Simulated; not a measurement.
# Lattice dynamics of SnTe (Fm-3m), part 2 of 2

Wanted: phonon frequencies of SnTe (Fm-3m) and what follows from them.

DFT PBEsol, scalar-relativistic, plane waves, PAW; PAW set soft_1.

So far. Step 3 (Tight relaxation): The forces vanish by symmetry and the pressure is 0.006 GPa, within the tolerances set. The cell now holds 31.08 Å³/atom. The relaxed cell has a = 6.288 Å (conventional setting).

The database entry behind the starting cell differs from later determinations by our own check (about 0.3 % short), so it need not match the best structure at ambient conditions.

In doubt: the program warns that the response may not be converged on this k-mesh (step 5), which bears on dielectric and field responses.

## (4) Modes at Γ

The zone centre comes first: it holds the modes that light can see, as far as symmetry allows. No field response is asked.

Contents of input.yaml:

```yaml
crystal:
  lattice:
    - [0.0, 3.1441310493, 3.1441310493]
    - [3.1441310493, 0.0, 3.1441310493]
    - [3.1441310493, 3.1441310493, 0.0]
  atoms:
    - { symbol: Sn, position: [0.0, 0.0, 0.0] }
    - { symbol: Te, position: [0.5, 0.5, 0.5] }
kpoints:
  mp_grid: { grid: [12, 12, 12] }
hamiltonian:
  xc: pbesol
  pseudopotentials: { kind: paw, paw: { folder: soft_1 }, xc_functional: pbe }
scf:
  occupations: { method: gaussian, width: 0.01 }
output:
  eigenvalues: true
phonons:
  method: dfpt
```

The run is started by

```sh
$ dft run input.yaml --threads 4 --pin off --max-ram 8192MiB --backend cpu --events-out ev --progress --plain --runs-dir out
```

Numbers of over 12 decimals in the logs are rounded to 6 here.

Output:

```text
[...]
Crystal: 2 atoms, lattice volume = 62.163 Å³
Basis set: ecut = 420 eV, 1243 PW (Γ), exchange–correlation on 60×60×60 points (8 copies of the dense FFT grid, shifted against one another)
Bands: 19, of which v1, the nominal top of the filled ones, is band 15 counted from 1 (14 counted from 0)
Symmetry: 48 space group operations
k-points: 163 of 1728 (irreducible under 8 space group operations, time reversal used)
[...]
SCF iter   1: F=—  HF=-12852.013041 eV  |F-HF|=—  |Δ(HF+E_count)|=         —  Δρ=1.07e-2  dr2=7.04e-2  ethr=3.10e-3  ⟨swp⟩=7.6  Hψ=17992  notcnv=0
[...]
SCF iter   8: F=-12852.007747 eV  HF=-12852.007747 eV  |F-HF|=9.09e-12  |Δ(HF+E_count)|=  3.60e-10  Δρ=1.43e-7  dr2=8.22e-12  ethr=1.00e-12  ⟨swp⟩=5.7  Hψ=18370  notcnv=0
SCF 1 converged in 8 iterations: F = -12852.007747 eV  dr2 = 8.22e-12
[...]
DFPT response loops at Γ: preconditioner auto → Resta (q_TF=auto, 2.416 Å⁻¹)  ε∞=19.3 (no band partly filled); β = 1.00, the filter's whole step (`scf.mixing.beta` (0.50) is not read by the response loops at its default; to damp them type it under 1.00, their step now; it binds the ground state too); Broyden in place of MSR1
SCF converged after 8 iterations
Free energy (F): -12852.007747 eV
[...]
Internal energy: -12852.007747 eV  (E = F + TS)
E sigma→0 (E₀):  -12852.007747 eV
Fermi energy:    9.673012 eV
[...]
--- Band table (eV; the first three rows and the last of 163) ---
  k-point 0: bands = [... 11 lower, 4.9532, 7.4980, 7.4980, 7.4980, 12.9951, 12.9951, 12.9951, 14.3751]
  k-point 1: bands = [... 11 lower, 4.5966, 7.5075, 7.5075, 7.7574, 12.6491, 12.6491, 12.6595, 14.3046]
  k-point 2: bands = [... 11 lower, 3.8203, 7.5401, 7.5401, 8.2469, 11.9401, 11.9401, 11.9717, 14.3353]
  k-point 162: bands = [... 11 lower, 2.2395, 4.7645, 4.7645, 8.8331, 10.4732, 14.2282, 14.2282, 15.7201]
--- Phonons (Γ-DFPT): 2 representative perturbations + reference, on 163 of 1728 k-points (Σ response iterations 6) ---
  k mesh reduced under 8 symmetry operations, with k and −k counted as one. Each operation leaves every solved perturbation unchanged. A smaller set is not used because it would not reduce the number of displacements times k-points to solve
  ASR residual: 1.582e-4 → 0.000e0 eV/Å²; symmetrization residual: 5.106e-7 eV/Å²
  ASR residual per site (eV/Å²): 4.27e-5 1.58e-4
  Γ frequencies (cm⁻¹): 0.00 0.00 0.00 27.41 27.41 27.41
  non-analytic LO–TO correction: not included (Born effective charges unavailable; polar crystals: no LO–TO splitting at Γ)
```

Run time: 11 s. Hardware: 4 threads of Arm Neoverse V2, shared host; peak memory 0.8 GiB; 41 s of CPU time.

Reading the cycles: dr2 is the Hartree energy of the density residual (eV), the measure of convergence; HF is the Harris–Foulkes estimate of the energy, which meets the free energy F at convergence.

This step gave:

| Property | Result |
| --- | --- |
| sum-rule residual before enforcement | 1.58e-4 eV/Å² |
| point group | m-3m |
| highest optical mode at the zone centre (no LO-TO term) | 27.41 cm⁻¹ |
| lowest optical zone-centre mode | 27.41 cm⁻¹ |

Without the LO-TO term. Patterns of degenerate modes are one choice out of their space. Modes at Γ, with each element's share of the kinetic energy:

| mode | frequency (cm⁻¹) | symmetry | Sn % | Te % |
| --- | --- | --- | --- | --- |
| 1 | 0.0 | acoustic | 48 | 52 |
| 2 | 0.0 | acoustic | 48 | 52 |
| 3 | 0.0 | acoustic | 48 | 52 |
| 4 | 27.4 | T1u | 52 | 48 |
| 5 | 27.4 | T1u | 52 | 48 |
| 6 | 27.4 | T1u | 52 | 48 |

Displacements in mode 4 (27.4 cm⁻¹), the largest set to 1:
```
Sn1  0.00  1.00 -0.46
Te2  0.00 -0.93  0.42
```

Before it was imposed, the acoustic sum rule was missed by 1.6e-4 eV/Å². Small misses are needed for a sound result but don't prove that mesh and cutoff are converged. The lowest optical mode is real, 27.4 cm⁻¹.

## (5) Phonons on a q mesh

Stability and thermal properties need the whole zone. Linear response on a 4×4×4 q mesh gives force constants as far as a supercell of that size would.

Changes to input.yaml since step 4:

```diff
@@ -19 +19,8 @@
   method: dfpt
+  qmesh: [4, 4, 4]
+  temperatures: { t_max: 1000, t_step: 50 }
+  qpath:
+    path:
+      - [[0.0, 0.0, 0.0], [0.5, 0.0, 0.5], [0.625, 0.25, 0.625]]
+      - [[0.375, 0.375, 0.75], [0.0, 0.0, 0.0], [0.5, 0.5, 0.5], [0.5, 0.25, 0.75], [0.5, 0.0, 0.5]]
+    npoints: 10
```

Output:

```text
[...]
Crystal: 2 atoms, lattice volume = 62.163 Å³
Basis set: ecut = 420 eV, 1243 PW (Γ), exchange–correlation on 60×60×60 points (8 copies of the dense FFT grid, shifted against one another)
Bands: 19, of which v1, the nominal top of the filled ones, is band 15 counted from 1 (14 counted from 0)
Symmetry: 48 space group operations
k-points: 72 of 1728
[...]
SCF iter   1: F=—  HF=-12852.013093 eV  |F-HF|=—  |Δ(HF+E_count)|=         —  Δρ=1.07e-2  dr2=7.04e-2  ethr=3.10e-3  ⟨swp⟩=7.7  Hψ=7926  notcnv=0
[...]
SCF iter   8: F=-12852.007747 eV  HF=-12852.007747 eV  |F-HF|=9.09e-12  |Δ(HF+E_count)|=  3.00e-10  Δρ=1.52e-7  dr2=9.36e-12  ethr=1.00e-12  ⟨swp⟩=5.7  Hψ=8157  notcnv=0
SCF 1 converged in 8 iterations: F = -12852.007747 eV  dr2 = 9.36e-12
[...]
SCF iter   8: F=-12852.007747 eV  HF=-12852.007747 eV  |F-HF|=1.82e-12  |Δ(HF+E_count)|=  1.82e-12  Δρ=2.95e-9  dr2=3.95e-15  ethr=1.00e-12  ⟨swp⟩=1.1  Hψ=3161  notcnv=0
SCF 2 converged in 8 iterations: F = -12852.007747 eV  dr2 = 3.95e-15
k-points: 163 of 1728 (irreducible under 8 space group operations, time reversal used)
[...]
SCF iter   3: F=-12852.007747 eV  HF=-12852.007747 eV  |F-HF|=2.36e-11  |Δ(HF+E_count)|=  4.55e-11  Δρ=2.24e-7  dr2=2.82e-11  ethr=1.00e-12  ⟨swp⟩=6.0  Hψ=15421  notcnv=0
SCF 3 converged in 3 iterations: F = -12852.007747 eV  dr2 = 2.82e-11
NSCF: frozen V_eff on 163 k-points
[...]
k-points: 349 of 4096 (irreducible under 8 space group operations, time reversal used)
[...]
SCF iter   5: F=-12852.007631 eV  HF=-12852.007631 eV  |F-HF|=1.27e-11  |Δ(HF+E_count)|=  3.66e-10  Δρ=3.05e-7  dr2=3.66e-11  ethr=1.00e-12  ⟨swp⟩=6.9  Hψ=40814  notcnv=0
SCF 4 converged in 5 iterations: F = -12852.007631 eV  dr2 = 3.66e-11
[...]
WARN: field response: the 16×16×16 k-mesh looks too coarse for the field response at k = (0.0000, 0.0000, -0.5000), direct gap 0.161 eV: take ε∞, Z* and everything formed from them as unconverged in the mesh. The response there varies over an interband length of 25.09 Å as this mesh's differences read it, which a coarse mesh reads short; the mesh's real-space period, 71.1 Å, is under 14 times that, 351.3 Å: inside a basis, on 16×16×16 points, no mesh in reach settles the response, and the basis was left for a k-mesh; the unit cell's calculation goes to no denser one, since its bounds end there (phonons.dielectric has them); [rest of the remark cut]
[...]
WARN: eigensolver did not converge in 5 slots of this pass, the one above among them; of largest residual over every band (k=32): 1 band(s) unlocked (lowest unlocked band 18, counted from 0; max residual 1.05e-5 eV among the unlocked bands, 1.05e-5 eV over every band); of lowest unlocked band (k=6): band 18
[...]
SCF converged after 8 iterations
Free energy (F): -12852.007747 eV
[...]
Internal energy: -12852.007747 eV  (E = F + TS)
E sigma→0 (E₀):  -12852.007747 eV
Fermi energy:    9.673012 eV
[...]
--- Band table (eV; the first three rows and the last of 72) ---
  k-point 0: bands = [... 11 lower, 4.9532, 7.4980, 7.4980, 7.4980, 12.9951, 12.9951, 12.9951, 14.3751]
  k-point 1: bands = [... 11 lower, 4.5966, 7.5075, 7.5075, 7.7574, 12.6491, 12.6491, 12.6595, 14.3046]
  k-point 2: bands = [... 11 lower, 3.8203, 7.5401, 7.5401, 8.2469, 11.9401, 11.9401, 11.9717, 14.3353]
  k-point 71: bands = [... 11 lower, 2.2395, 4.7645, 4.7645, 8.8331, 10.4732, 14.2282, 14.2282, 15.7201]
--- Phonons (Γ-DFPT): 2 representative perturbations + reference (Σ response iterations 6) ---
  ASR residual: 1.594e-4 → 0.000e0 eV/Å²; symmetrization residual: 1.256e-6 eV/Å²
  ASR residual per site (eV/Å²): 6.18e-5 1.59e-4
  Γ frequencies (cm⁻¹): 0.00 0.00 0.00 27.41 27.41 27.41
  Unit cell's response to a homogeneous field, on a k mesh of 16×16×16: 1 representative field direction (Σ response iterations 10)
  ε∞ (high-frequency dielectric tensor):
       93.699347    -0.000000    -0.000000
        0.000000    93.699347    -0.000000
       -0.000000     0.000000    93.699347
  ε⁰ (static dielectric tensor): not given — the deck does not say what the cell's rigid motions are, and on a molecule in a box or a wire the rigid rotations would enter the sum over the modes at Γ. For a crystal or a slab, whose only rigid motions are the translations, set phonons.rigid_motions: translations.
  Born effective charges Z* (e; rows j = field, columns β = displacement):
    site 0:
         8.26949    0.00000    0.00000
        -0.00000    8.26949    0.00000
         0.00000    0.00000    8.26949
    site 1:
        -8.26949   -0.00000   -0.00000
         0.00000   -8.26949   -0.00000
        -0.00000   -0.00000   -8.26949
  Z* charge neutrality: 1.558e-5 e pre-enforcement
  k-mesh period / interband length: 71.1 Å / 25.09 Å = 2.84 at k = (0.0000, 0.0000, -0.5000), direct gap 0.161 eV — UNDER 14: by this measure the k-mesh is too coarse for the response
  optical modes at Γ without the LO–TO term, one row a degenerate level:
      ω (cm⁻¹)  modes    IR ((D/Å)²/amu)
         27.41      3            76.9635
  optical modes at Γ + LO–TO along q̂ = [1.0000, 0.0000, 0.0000]:
      ω (cm⁻¹)  modes    IR ((D/Å)²/amu)
         27.41      2            51.3090
        100.72      1            25.6545
  optical modes at Γ + LO–TO along q̂ = [0.0000, 1.0000, 0.0000]:
      ω (cm⁻¹)  modes    IR ((D/Å)²/amu)
         27.41      2            51.3090
        100.72      1            25.6545
  optical modes at Γ + LO–TO along q̂ = [0.0000, 0.0000, 1.0000]:
      ω (cm⁻¹)  modes    IR ((D/Å)²/amu)
         27.41      2            51.3090
        100.72      1            25.6545
--- Phonons (arbitrary-q DFPT): 8 irreducible q on the 4×4×4 mesh ---
  q = [0.0000, 0.0000, 0.0000] (star 1, of the zone-centre solve; hermiticity 1.48e-5, symmetrization 6.08e-11): -0.00 -0.00 0.00 27.41 27.41 27.41
  q = [0.0000, 0.0000, 0.2500] (star 8, 2 solved perturbations on 936 of 1728 k-point pairs; hermiticity 8.10e-6, symmetrization 7.32e-12): 49.49 49.49 65.81 99.11 99.11 132.97
[...]
q = [0.0000, 0.2500, 0.2500] (star 6, 4 solved perturbations in 1608 linear systems a pass and spin channel, the states on 510 of 1728 k-point pairs; hermiticity 1.02e-5, symmetrization 2.12e-12): 29.07 29.07 73.32 73.32 89.84 104.62
[...]
sum rule: each row above includes the acoustic sum rule's correction from the zone centre's row sums; it moved no ω² by more than (0.58 cm⁻¹)²
  mesh force constants: q→R imaginary residual 2.03e-18; ASR residual 1.594e-4 → 0.000e0 eV/Å²; symmetrization residual 3.109e-15 eV/Å²
  interpolated dispersion: 63 rows × 6 modes
  density of states and harmonic sums: on the 20×20×20 q-mesh, interpolated from the force constants of a 4×4×4 supercell (with the dipole–dipole term)
  largest difference from the sums on the solved wave vectors: F 9.05e-3 eV, S 1.31e-5 and C_V 4.00e-6 eV/K
  zero-point energy: 0.029575 eV/cell   skipped modes (ω ≤ 0): 3   left out of the sums: 6.25e-5 of the cell's modes: C_V's classical limit lies that fraction below 3 k_B per atom; for a crystal, a wire or a layer, F and S can be off by more, and a phonons.interpolated_qmesh denser along its periods is the remedy for the sampling
```

Wall time 6.2 min (4 threads); peak memory 4.4 GiB.

Numbers from this step:

* sum-rule residual before enforcement: 1.59e-4 eV/Å²
* lowest frequency on the path: 0 cm⁻¹
* highest frequency on the path or at a solved wavevector: 136.1 cm⁻¹
* mean frequency: 79.5 cm⁻¹
* Debye temperature (second moment): 155 K
* logarithmic mean frequency: 75 cm⁻¹
* lowest mode on the q mesh (acoustic modes at Γ apart): 27.41 cm⁻¹
* zero-point energy per atom: 14.79 meV
* heat capacity at 300 K: 24.61 J/(mol atoms K)
* vibrational entropy at 300 K: 50.63 J/(mol atoms K)

Frequencies (cm⁻¹) solved at each irreducible wavevector; negative means imaginary. Frequencies by wavevector, by row:

| q in reciprocal lattice units | star | mode 1 | mode 2 | mode 3 | mode 4 | mode 5 | mode 6 |
| --- | --- | --- | --- | --- | --- | --- | --- |
| 0 0 0 | 1 | 0 | 0 | 0 | 27.4 | 27.4 | 27.4 |
| 0 0 0.25 | 8 | 49.5 | 49.5 | 65.8 | 99.1 | 99.1 | 133 |
| 0 0 -0.5 | 4 | 79.3 | 79.3 | 100.5 | 100.5 | 106.8 | 123.1 |
| 0 0.25 0.25 | 6 | 29.1 | 29.1 | 73.3 | 73.3 | 89.8 | 104.6 |
| 0 0.25 -0.5 | 24 | 55.8 | 58.6 | 70.6 | 92.4 | 97 | 115.3 |
| 0 0.25 -0.25 | 12 | 40.9 | 75.1 | 82 | 97.3 | 101.6 | 111.7 |
| 0 -0.5 -0.5 | 3 | 33 | 33 | 44.7 | 77.6 | 77.6 | 79.3 |
| 0.25 -0.5 -0.25 | 6 | 44.5 | 44.5 | 82.1 | 82.1 | 90.5 | 98.8 |

Interpolated from a 4×4×4 q mesh, with the LO-TO term (at Γ the limit along the path; where Γ stands inside the path, tables give the limit on arrival). The phonon branches at the labelled points (cm⁻¹):

| point | branch 1 | branch 2 | branch 3 | branch 4 | branch 5 | branch 6 |
| --- | --- | --- | --- | --- | --- | --- |
| Γ | 0 | 0 | 0 | 27 | 27 | 101 |
| halfway | 29 | 29 | 73 | 73 | 90 | 105 |
| X | 33 | 33 | 45 | 78 | 78 | 79 |
| halfway | 39 | 46 | 48 | 80 | 83 | 91 |
| U | 51 | 52 | 66 | 79 | 92 | 112 |
| jump to K | 51 | 52 | 66 | 79 | 92 | 112 |
| halfway | 35 | 65 | 82 | 86 | 101 | 126 |
| Γ | 0 | 0 | 0 | 27 | 27 | 101 |
| halfway | 50 | 50 | 66 | 99 | 99 | 133 |
| L | 79 | 79 | 100 | 100 | 107 | 123 |
| halfway | 58 | 63 | 85 | 94 | 104 | 117 |
| W | 44 | 44 | 82 | 82 | 90 | 99 |
| halfway | 40 | 48 | 58 | 80 | 83 | 98 |
| X | 33 | 33 | 45 | 78 | 78 | 79 |

The phonon branches as a text plot (rows in cm⁻¹):

```
    133 |                                   ****
    128 |                       **         *    *
    122 |   *                     **             *****
    116 |  * **            **  *    *     *           *
    111 |                **  **          *             *
    105 | *    *             **      *  *    ************   *
     99 |*      **      *    *****    **    *    ****   **** *
     94 |              *  ***  *               *   ***** *    *
     88 |      ** **    **      *          *         *  * **
     82 |           * ***    *******          *       ***********
     77 |    **   *****  ******              *  *****          **
     71 |    *****          *  * ***      *    *    **      *
     65 |   *             *     *   *       * *      **      *
     60 |   *            * *        *        *        **
     54 |  *      **    ****     ***     * *           **
     48 |           *  **** *               *           ** *****
     43 |  *         ** *    **   ** *    **             *****  *
     37 | *      **** **       **   **  *                     ***
     31 |      **    *           ****    **                     *
     26 |*  ***                       **
     20 | **                        **   *
     14 |                            *  *
      9 | *
      3 |*                            **
         Γ           X  U|K            Γ         L        W     X
```

Tetrahedra on a 20×20×20 mesh, mean over bins of 2 cm-1. Interpolated from a 4×4×4 q mesh. Phonon density of states against wavenumber; read off at these points:

| wavenumber (cm⁻¹) | phonon density of states (1/cm⁻¹/cell) |
| --- | --- |
| 1.0 | 0 |
| 5.0 | 6.0e-5 |
| 11.0 | 3.7e-4 |
| 15.0 | 9.7e-4 |
| 19.0 | 0.00206 |
| 25.0 | 0.00588 |
| 29.0 | 0.0112 |
| 33.0 | 0.0176 |
| 39.0 | 0.0421 |
| 43.0 | 0.0584 |
| 47.0 | 0.0766 |
| 49.0 | 0.0856 |
| 53.0 | 0.0638 |
| 57.0 | 0.0510 |
| 61.0 | 0.0472 |
| 67.0 | 0.0469 |
| 71.0 | 0.0502 |
| 77.0 | 0.0681 |
| 81.0 | 0.119 |
| 85.0 | 0.102 |
| 91.0 | 0.0807 |
| 95.0 | 0.0906 |
| 99.0 | 0.105 |
| 101.0 | 0.118 |
| 105.0 | 0.0665 |
| 109.0 | 0.0260 |
| 113.0 | 0.0384 |
| 119.0 | 0.0337 |
| 123.0 | 0.0345 |
| 127.0 | 0.0226 |
| 133.0 | 0.00666 |
| 137.0 | 0 |

The partial phonon density of states has structure finer than the step of the table below, so its rows give means over 5 cm⁻¹, whole bins alone (the curve runs from -10 to 150 cm⁻¹). Peaks (cm⁻¹: height): Sn 49.5: 0.0570, 80.8: 0.0393, 115.0: 0.0254; Te 81.8: 0.0678, 99.9: 0.0885.

Phonopy on the run's constants, 15x15x15 mesh, Gaussian sigma 2.0 cm-1. Interpolated from a 4×4×4 q mesh. The partial phonon density of states by wavenumber; means over each step; values in 1/cm⁻¹/cell:

| wavenumber (cm⁻¹) | Sn | Te |
| --- | --- | --- |
| -5 | 8.3e-6 | 8.7e-6 |
| 0 | 6.6e-5 | 7.0e-5 |
| 5 | 1.0e-5 | 9.8e-6 |
| 10 | 1.5e-4 | 9.9e-5 |
| 15 | 8.4e-4 | 5.6e-4 |
| 20 | 0.00154 | 1.0e-3 |
| 25 | 0.00445 | 0.00257 |
| 30 | 0.00845 | 0.00477 |
| 35 | 0.0168 | 0.00894 |
| 40 | 0.0306 | 0.0159 |
| 45 | 0.0459 | 0.0216 |
| 50 | 0.0541 | 0.0217 |
| 55 | 0.0404 | 0.0170 |
| 60 | 0.0333 | 0.0153 |
| 65 | 0.0311 | 0.0148 |
| 70 | 0.0333 | 0.0162 |
| 75 | 0.0375 | 0.0289 |
| 80 | 0.0390 | 0.0582 |
| 85 | 0.0359 | 0.0626 |
| 90 | 0.0272 | 0.0555 |
| 95 | 0.0226 | 0.0679 |
| 100 | 0.0205 | 0.0840 |
| 105 | 0.0186 | 0.0503 |
| 110 | 0.0195 | 0.0137 |
| 115 | 0.0243 | 0.0118 |
| 120 | 0.0233 | 0.0107 |
| 125 | 0.0188 | 0.00898 |
| 130 | 0.00875 | 0.00517 |
| 135 | 0.00269 | 0.00168 |
| 140 | 1.5e-4 | 9.4e-5 |
| 145 | 0 | 0 |

Second derivatives of the energy by pair, one row for each kind of neighbour of each atom listed. Each entry sums the pair over the periodic images of the supercell that the q mesh stands for, and in a polar crystal it holds the long-range dipole part too. Force constants by pair, by row:

| atom | neighbour | distance (Å) | third of the trace (eV/Å²) | along the pair's line (eV/Å²) |
| --- | --- | --- | --- | --- |
| Sn1 | itself | 0 | 2.742 | – |
| Sn1 | Te | 3.144 | -0.3291 | -0.7503 |
| Sn1 | Sn | 4.446 | -0.0014 | -0.4044 |
| Sn1 | Te | 5.446 | 0.0095 | 0.0452 |
| Sn1 | Sn | 6.288 | -0.264 | -0.6697 |
| Sn1 | Te | 7.03 | 0.0245 | 0.0982 |
| Te2 | itself | 0 | 3.56 | – |
| Te2 | Sn | 3.144 | -0.3291 | -0.7503 |
| Te2 | Te | 4.446 | -0.0302 | -0.1449 |
| Te2 | Sn | 5.446 | 0.0095 | 0.0452 |
| Te2 | Te | 6.288 | -0.2516 | -0.6585 |
| Te2 | Sn | 7.03 | 0.0245 | 0.0982 |

Harmonic thermodynamic functions per atom, from the density of states. Interpolated from a 4×4×4 q mesh. Thermodynamic functions, by row:

| T (K) | F_vib (meV/atom) | S (J/mol-atom/K) | C_V (J/mol-atom/K) |
| --- | --- | --- | --- |
| 0 | 14.79 | 0 | 0 |
| 50 | 12.86 | 10.83 | 16.34 |
| 100 | 3.48 | 24.49 | 22.21 |
| 200 | -31.17 | 40.72 | 24.21 |
| 300 | -78.84 | 50.63 | 24.61 |
| 400 | -135.2 | 57.73 | 24.76 |
| 500 | -198 | 63.26 | 24.82 |
| 600 | -266 | 67.79 | 24.86 |
| 700 | -338.3 | 71.63 | 24.88 |
| 800 | -414.2 | 74.95 | 24.89 |
| 900 | -493.5 | 77.88 | 24.91 |
| 1000 | -575.6 | 80.51 | 24.91 |

Harmonic mean-square displacement, third of the trace. Interpolated from a 4×4×4 q mesh. Mean square displacements, by row:

| T (K) | Sn1 U_eq (Å²) | Te2 U_eq (Å²) |
| --- | --- | --- |
| 0 | 0.00221 | 0.00173 |
| 100 | 0.00598 | 0.00402 |
| 300 | 0.01706 | 0.01125 |
| 600 | 0.03395 | 0.02234 |

Symmetry leaves 8 wavevectors to solve. The lowest mode among them, the acoustic zeros apart, lies at Γ and is real, 27.4 cm⁻¹.

## (6) Summary of results

| Quantity | Value |
| --- | --- |
| space group after relaxation (within 0.01 Å) | Fm-3m |
| volume per atom | 31.1 Å³ |
| gap on the k-mesh | 0.160 eV |
| highest optical mode at the zone centre (no LO-TO term) | 27.4 cm⁻¹ |
| lowest optical zone-centre mode | 27.4 cm⁻¹ |
| lowest mode on the q mesh (acoustic modes at Γ apart) | 27.4 cm⁻¹ |
| highest frequency on the path or at a solved wavevector | 136 cm⁻¹ |
| zero-point energy per atom | 14.8 meV |
| heat capacity at 300 K | 24.6 J/(mol atoms K) |
| vibrational entropy at 300 K | 50.6 J/(mol atoms K) |
| Debye temperature (second moment) | 155 K |
| imaginary modes on the 4×4×4 q mesh | none |

What this shows: The structure is a minimum as far as tested: no mode is imaginary at the 8 irreducible wavevectors of the 4×4×4 mesh, and the softest away from the acoustic zeros lies at 27 cm⁻¹. Without the field, the optical modes at Γ form one degenerate level at 27 cm⁻¹. In at least one run the field response is not settled by the k meshes in reach, so its dielectric tensor, Born charges and longitudinal modes are rough. Spin-orbit coupling is left out, which can matter for the heavy elements here. The PAW files were made for PBE and serve the other functionals too. A phonon run warned that its eigensolver left some bands unconverged in a pass. These are harmonic frequencies at zero temperature: anharmonic shifts, linewidths and thermal expansion are left out.

[Logs are printed without paths, hosts, clocks, repeated set-up lines and the standing remarks that a program may print on its own settings, such as how far it seeks lower states.]

[Hosts, paths, dates, database ids (printed as entryN), source tags and the programs' standing remarks are cut or masked in the printed files.]
